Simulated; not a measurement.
# Angle-resolved view of the (100) face of fcc Cu (8-atom slab), part 3 of 3

How far below the vacuum do the levels of the (100) face of fcc Cu (8-atom slab) lie, and where along the normal do they sit?

What experiments report for this system:
- Work function, clean Cu(100) surface: 4.65 eV (UPS (He I) secondary electron cut-off, normal emission; single crystal cleaned by Ar+ bombardment and annealing in UHV). “Self-assembly of the chiral donor-acceptor molecule DCzDCN on Cu(100)”, 2023, arxiv:2310.19534.
- Work function, bare Cu(100) surface: 4.73 eV (clean single crystal surface, literature value; cited literature value, quoted in passing; measurement method and temperature not given). Quoted in “Contrasting Mechanisms for Photodissociation of Methyl Halides Adsorbed on Thin Films of C6H6 and C6F6”, 2021, arxiv:2101.10381.

DFT, PBEsol, plane-wave PAW, default files, scalar-relativistic.

So far, work function, upper face (eV): step 2 (relaxing the atoms) 4.65.

### 3. Bands by layer (continued)

Shapes are the site's partial DOS without matrix elements, which overweights lines from ligand s bands. The intensity, Cu L-alpha by emission energy less the core level's binding energy, zero at the Fermi level; read off at these points:

```
emission energy less the core level's binding energy (eV)  intensity, Cu L-alpha (% of the unpolarised maximum)
                                                   -11.25                                                 0.532
                                                   -11.00                                                 0.568
                                                   -10.75                                                 0.607
                                                   -10.50                                                 0.651
                                                   -10.25                                                 0.700
                                                   -10.00                                                 0.755
                                                    -9.75                                                 0.818
                                                    -9.50                                                 0.890
                                                    -9.25                                                 0.973
                                                    -9.00                                                  1.07
                                                    -8.75                                                  1.18
                                                    -8.50                                                  1.32
                                                    -8.25                                                  1.48
                                                    -8.00                                                  1.68
                                                    -7.75                                                  1.92
                                                    -7.50                                                  2.23
                                                    -7.25                                                  2.61
                                                    -7.00                                                  3.09
                                                    -6.75                                                  3.72
                                                    -6.50                                                  4.55
                                                    -6.25                                                  5.69
                                                    -6.00                                                  7.32
                                                    -5.75                                                  9.72
                                                    -5.50                                                  13.3
                                                    -5.25                                                  18.6
                                                    -5.00                                                  25.6
                                                    -4.75                                                  34.1
                                                    -4.50                                                  44.0
                                                    -4.25                                                  52.9
                                                    -4.00                                                  59.1
                                                    -3.75                                                  65.4
                                                    -3.50                                                  73.6
                                                    -3.25                                                  82.3
                                                    -3.00                                                  88.4
                                                    -2.75                                                  91.3
                                                    -2.50                                                  94.6
                                                    -2.25                                                  98.1
                                                    -2.00                                                  99.9
                                                    -1.75                                                  95.4
                                                    -1.50                                                  76.0
                                                    -1.25                                                  48.8
                                                    -1.00                                                  29.8
                                                    -0.75                                                  19.8
                                                    -0.50                                                  14.3
                                                    -0.25                                                  10.7
                                                     0.00                                                  7.87
                                                     0.25                                                  5.73
                                                     0.50                                                  4.42
                                                     0.75                                                  3.58
                                                     1.00                                                  2.99
                                                     1.25                                                  2.55
```

Sums over each group's atoms; left-over states aren't shared out by site. Site centres, by row:

```
       group  element  shell  occupied states  centre of occupied part (eV)  centre up to the window's top (eV)
     layer 1       Cu     4s            1.048                        -3.748                              -1.568
     layer 1       Cu     3d            9.822                        -2.461                              -2.406
     layer 2       Cu     4s            1.032                        -5.076                              -2.951
     layer 2       Cu     3d             9.79                        -2.987                              -2.917
     layer 3       Cu     4s            1.036                         -4.98                              -3.138
     layer 3       Cu     3d            9.786                        -2.954                              -2.887
      middle       Cu     4s            2.081                         -4.89                              -3.172
      middle       Cu     3d            19.57                         -2.92                              -2.855
other layers       Cu     4s            3.116                        -4.598                               -2.51
other layers       Cu     3d             29.4                          -2.8                              -2.737
```

Window up to 4.2 eV. Shell moments, by row:

```
element  shell  occupied states an atom  centre of occupied part (eV)  rms width of occupied part (eV)  centre up to the window's top (eV)  rms width up to the window's top (eV)
     Cu     4s                    1.039                        -4.671                            2.538                              -2.665                                  3.785
     Cu    4p*                   0.1656                        -2.542                            1.732                               1.218                                  2.446
     Cu     3d                    9.796                         -2.83                            1.076                              -2.766                                  1.194
```

Shapes are the site's partial DOS without matrix elements, which overweights lines from ligand s bands. Emission peaks, by row:

```
      line  energy (eV)  height (%)
Cu L-alpha           -2         100
```

Broadened DOS, unweighted empty DOS against E, zero at the Fermi level; read off at these points:

```
E (eV)  broadened DOS, unweighted empty DOS (states/eV/cell)
 -0.93                                                2.9e-5
 -0.82                                                2.0e-4
 -0.72                                               0.00113
 -0.53                                                0.0199
 -0.42                                                0.0629
 -0.33                                                 0.165
 -0.23                                                 0.363
 -0.03                                                  1.07
  0.07                                                  1.49
  0.17                                                  1.84
  0.28                                                  2.11
  0.38                                                  2.28
  0.57                                                  2.44
  0.68                                                  2.45
  0.78                                                  2.41
  0.88                                                  2.33
  0.97                                                  2.26
  1.18                                                  2.19
  1.27                                                  2.19
  1.38                                                  2.21
  1.48                                                  2.23
  1.68                                                  2.25
  1.77                                                  2.24
  1.88                                                  2.21
  1.98                                                  2.14
  2.08                                                  2.06
  2.27                                                  1.95
  2.38                                                  1.92
  2.48                                                  1.88
  2.58                                                  1.85
  2.67                                                  1.82
  2.88                                                  1.77
  2.98                                                  1.74
  3.08                                                  1.74
  3.17                                                  1.80
  3.38                                                  2.11
  3.48                                                  2.28
  3.58                                                  2.38
```

Recipe: projected DOS times atomic cross section and asymmetry factor (unpolarised light, 54.7° from the beam), occupied states only, Fermi edge at 300 K, a Lorentzian width of 0.05 eV growing by 0.03 eV per eV of binding energy, and a resolution of 0.2 eV. Each atom is damped by exp[−depth/(λ cos θ)], θ = 0° from the normal, λ from the universal curve. Curves are cut 10 eV under the photon energy, above any shell that the free atom's threshold puts out of reach, or at the lower edge of the window: 11.2 eV at 21.2 eV, 11.3 eV at 150 eV, 11.3 eV at 400 eV, 11.3 eV at 1486.7 eV and 11.3 eV at 8047.8 eV. A star in tables and legends marks shells that hold the states left over by the projection (1.4 % of the filled ones), a stand-in for orbitals that the files don't project on. Matrix elements of the solid and inelastic losses aren't modelled, nor non-dipole terms, which matter above 3 keV.

How the area divides among the shells (%):

```
shell  21.2 eV  150 eV  400 eV  1486.7 eV  8047.8 eV
Cu 4s      0.4     0.3     0.6        3.6       43.4
Cu 3d     99.5    99.7    99.4       96.3       56.2
```

Regions along c: top from 16.3 to 22.9 Å, middle from 10.3 to 15.4 Å.

States with weight above 0.08 nearest the zero at (½,0) of the zone, within the window kept, -7.8 to 2.7 eV (levels that the program groups as degenerate share a row):

```
E (eV)  weight, total  weight, top  weight, middle
 -1.97           2.00         0.74            0.35
 -1.91           2.00         0.52            0.59
 -1.72           2.00         0.53            0.75
 -1.59           2.00         0.75            0.28
 -1.57           2.00         1.00            0.00
 -1.55           2.00         0.44            0.83
 -1.53           2.00         0.00            0.61
 -1.51           2.00         0.00            2.00
 -1.13           2.00         1.00            0.00
  1.57           2.00         0.32            1.02
```

States with weight above 0.08 nearest the zero at Γ of the zone, within the window kept, -7.8 to 2.7 eV (levels that the program groups as degenerate share a row):

```
E (eV)  weight, total  weight, top  weight, middle
 -1.81           1.00         0.10            0.40
 -1.77           2.00         0.44            0.99
 -1.69           1.00         0.04            0.71
 -1.52           2.00         0.84            0.17
 -1.48           1.00         0.49            0.01
 -1.47           1.00         0.48            0.01
 -1.45           2.00         0.56            0.64
 -0.62           1.00         0.29            0.36
  0.80           1.00         0.39            0.10
  1.61           1.00         0.29            0.32
```

States with weight above 0.08 nearest the zero at (0,½) of the zone, within the window kept, -7.8 to 2.7 eV (levels that the program groups as degenerate share a row):

```
E (eV)  weight, total  weight, top  weight, middle
 -2.36           2.00         0.64            0.55
 -2.06           2.00         0.24            0.97
 -1.81           2.00         0.37            1.05
 -1.76           2.00         0.45            0.72
 -1.61           2.00         0.69            0.39
 -1.52           2.00         0.81            0.25
 -0.81           2.00         0.35            0.87
 -0.47           2.00         0.26            1.34
 -0.34           2.00         0.50            0.44
 -0.13           2.00         1.00            0.00
```

States with weight above 0.08 nearest the zero at (½,½) of the zone, within the window kept, -7.8 to 2.7 eV (levels that the program groups as degenerate share a row):

```
E (eV)  weight, total  weight, top  weight, middle
 -2.36           2.00         0.64            0.55
 -2.06           2.00         0.24            0.97
 -1.81           2.00         0.37            1.05
 -1.76           2.00         0.45            0.72
 -1.61           2.00         0.69            0.39
 -1.52           2.00         0.81            0.25
 -0.81           2.00         0.35            0.87
 -0.47           2.00         0.26            1.34
 -0.34           2.00         0.50            0.44
 -0.13           2.00         1.00            0.00
```

The largest force component on a free atom is 0.013 eV/Å, so the atoms are at rest for these settings too. At the Fermi level the DOS is 2.42 states/eV a cell.

### 4. Summary of results

```
work function                                                                 : 4.66 eV
Cu 3d centre of the filled part above −10 eV, from the plotted curve, middle  : -2.92 eV
Cu 3d centre of the filled part above −10 eV, from the plotted curve, layer 1 : -2.46 eV
Cu 3d centre of the filled part above −10 eV, from the plotted curve, layer 3 : -2.95 eV
```

The Fermi level of the (100) face of fcc Cu (8-atom slab) lies 4.66 eV below the vacuum. Only the strongest levels a point were stored, too few to count surface states. At 21.2 eV the valence spectrum has its highest listed peaks within 10.8 eV at 1.8 eV (Cu 3d), 3.0 eV (Cu 3d) and 4.2 eV (Cu 3d). At 1486.7 eV the valence spectrum has its highest listed peaks within 10.9 eV at 1.8 eV (Cu 3d), 3.0 eV (Cu 3d) and 4.2 eV (Cu 3d). The shell named is the one with most of the intensity, cross sections included, not always the one with most states there. In the main run, from 1486.7 eV towards hard X-rays the Cu 4s share grows by 40 points, as its cross section falls more slowly with photon energy than those of the shells it gains on. Against experiment, the work function is 4.66 eV here and 4.65 eV measured (“Self-assembly of the chiral donor-acceptor molecule DCzDCN on Cu(100)”, 2023, arxiv:2310.19534), alike to 0.05 eV. Papers on this face give 4.65 to 4.73 eV, so a single measurement carries that much doubt. Small or evenly spaced maxima in the DOS and spectra can be ripples of the k-mesh or the slab's few quantum-well levels. The slab's own atoms span 12.2 Å, so bulk bands appear as a few quantum-well levels, and states of the two faces can mix.

Wall times of the underlying runs (PBEsol, Cu, 8 atoms, cutoff 420 eV), all on 4 threads of Arm Neoverse V1, shared host:

| run | k-mesh | wall time |
| --- | --- | --- |
| relaxation of atoms | 16×16×1 | 51 s |
| SCF, states at listed k-points, fields at the nuclei and DOS | 20×20×1 | 37 s |

[Logs are printed without paths, hosts, clocks, repeated set-up lines and the standing remarks that a program may print on its own settings, such as how far it seeks lower states.]

[Hosts, paths, dates, database ids (printed as entryN), source tags and the programs' standing remarks are cut or masked in the printed files.]

[Maps of the electrostatic potential energy from the program leave out the sawtooth potential of an applied field or a dipole correction, so their vacuum need not be flat; work functions include it.]
